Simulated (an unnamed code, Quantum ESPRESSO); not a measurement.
**BP (P6_3mc): what goes wrong in a phonon run**

Wanted: the program's answer to mistakes in the inputs for BP (P6_3mc).

Program: Quantum ESPRESSO 7.5. Level of theory: DFT LDA, scalar-relativistic, plane waves, JTH PAW pseudopotentials. Results are calculated unless marked as measured.

Most raw output is cut from this account.

### 1. Set-up

The structure is hexagonal, space group P6_3mc (No. 186). The conventional cell has a = 3.157 Å, b = 3.157 Å, c = 5.239 Å, α = 90.00°, β = 90.00°, γ = 120.00°. Nearest to B lie 4 P at 1.94 to 1.96 Å. Nearest to P lie 4 B at 1.94 to 1.96 Å. Farther neighbours are not listed.

### 2. Ground state

Perturbation theory inherits every error of the wavefunctions, so the threshold is set near the limit of the arithmetic. With a gap, occupations are fixed, which also allows the response to an electric field.

Contents of scf.in:

```
 &control
    calculation='scf',
    prefix='x',
    outdir='./tmp',
    pseudo_dir='./pseudo',
    tprnfor=.true.,
    tstress=.true.,
 /
 &system
    ibrav=0,
    nat=4,
    ntyp=2,
    ecutwfc=40.0,
    ecutrho=200.0,
    occupations='fixed',
    nbnd=10,
 /
 &electrons
    conv_thr=1.0d-12,
    mixing_beta=0.7,
    electron_maxstep=100,
 /
ATOMIC_SPECIES
 B      10.8100  B.upf
 P      30.9738  P.upf
CELL_PARAMETERS angstrom
     3.157216302    0.000000000    0.000000000
    -1.578608151    2.734229523    0.000000000
     0.000000000    0.000000000    5.238578734
ATOMIC_POSITIONS crystal
 B      0.666666667   0.333333333   0.500459415
 B      0.333333333   0.666666667   0.000459415
 P      0.666666667   0.333333333   0.874540585
 P      0.333333333   0.666666667   0.374540585
K_POINTS automatic
 9 9 4 0 0 0
```

On the command line:

```bash
$ OMP_NUM_THREADS=1 mpirun -n 4 pw.x -nk 4 -in scf.in > scf.out
```

Elapsed: 3 s, on 4 MPI ranks of Arm Neoverse V2, shared host; 11 s of CPU time.

This step gave:

- volume per atom: 11.31 Å³
- pressure: -0.01467 GPa
- gap on the k-mesh: 0.7838 eV

The cell stands at -0.015 GPa, close enough for phonons.

### 3. Linear response at Γ

At q = 0 one unit cell holds all displacements; symmetry groups them into irreducible representations that are solved one by one. The response to a field gives ε∞ and the Born charges, which polar modes need.

Contents of ph.in:

```
phonons
 &inputph
    prefix='x',
    outdir='./tmp',
    fildyn='g.dyn',
    tr2_ph=1.0d-18,
    epsil=.true.,
 /
0.000000000 0.000000000 0.000000000
```

On the command line:

```bash
$ OMP_NUM_THREADS=1 mpirun -n 4 ph.x -nk 4 -in ph.in > ph.out
```

It took 55 s on 4 MPI ranks; 3.6 min of CPU time.

Read from the output:

- miss of the charge sum rule: 0.06870 e
- largest acoustic frequency at the zone centre before the sum rule: 0.5 cm⁻¹
- highest optical zone-centre mode (no LO-TO term): 819.6 cm⁻¹
- lowest optical zone-centre mode: 213.0 cm⁻¹
- mean high-frequency dielectric constant: 9.234
- largest Born charge in size (third of the trace): 0.6619 e

Born charge (rows field, columns displacement), before the sum rule (e), principal values of the symmetric part by kind of site:

```tsv
atom	atoms with these values	low	middle	high	mean
B1	2	-0.6684	-0.6684	-0.6489	-0.6619
P3	2	0.6340	0.6340	0.6689	0.6456
```

In full for P3:

```
0.6340 0.0000 0.0000
0.0000 0.6340 0.0000
0.0000 0.0000 0.6689
```

High-frequency dielectric tensor:

```
9.15 0.00 0.00
0.00 9.15 0.00
0.00 0.00 9.39
```

The acoustic modes at Γ come out as far as 0.5 cm⁻¹ from zero, where they should vanish, a small numerical error; the Born charges miss their sum rule by 0.069 e, too much: mesh or cutoff is short for the field response.

### 4. Linear response at Γ: too few response iterations

A fault is put into the input on purpose.

It starts from a fresh copy of the ground state of step 2.

Contents of ph.in:

```
phonons
 &inputph
    prefix='x',
    outdir='./tmp',
    fildyn='b.dyn',
    tr2_ph=1.0d-18,
    epsil=.true.,
    niter_ph=3,
 /
0.000000000 0.000000000 0.000000000
```

It took 7.5 s on 4 MPI ranks.

The run ended with an error.

The fault: too few response iterations.

The loop was cut before tr2_ph was met; niter_ph has to be raised, or the run recovered.

### 5. Linear response at Γ: Raman tensors where ph.x has none

It starts from a fresh copy of the ground state of step 2.

ph.in, as its differences from that of step 4:

```diff
@@ -7,3 +7,3 @@
     epsil=.true.,
-    niter_ph=3,
+    lraman=.true.,
  /
```

It took 0.86 s on 4 MPI ranks.

The program refused the input: “Error in routine phq_readin (1)”.

The fault: Raman tensors where ph.x has none.

ph.x has third-order response for LDA, norm-conserving files and insulators alone.

### 6. Summary of results

```json
{
 "Too few response iterations (ph.x)": "stopped with an error",
 "Raman tensors where ph.x has none (ph.x)": "refused: Error in routine phq_readin (1)"
}
```

**Reading.** An error message ends the chain for Raman tensors where ph.x has none. With too few response iterations the run ends without a converged result.

[Host names and launcher messages were left out of these logs when they were recorded.]

[Logs are printed without paths, hosts, clocks, repeated set-up lines and the standing remarks that a program may print on its own settings, such as how far it seeks lower states.]

[Hosts, paths, dates, database ids (printed as entryN), source tags and the programs' standing remarks are cut or masked in the printed files.]
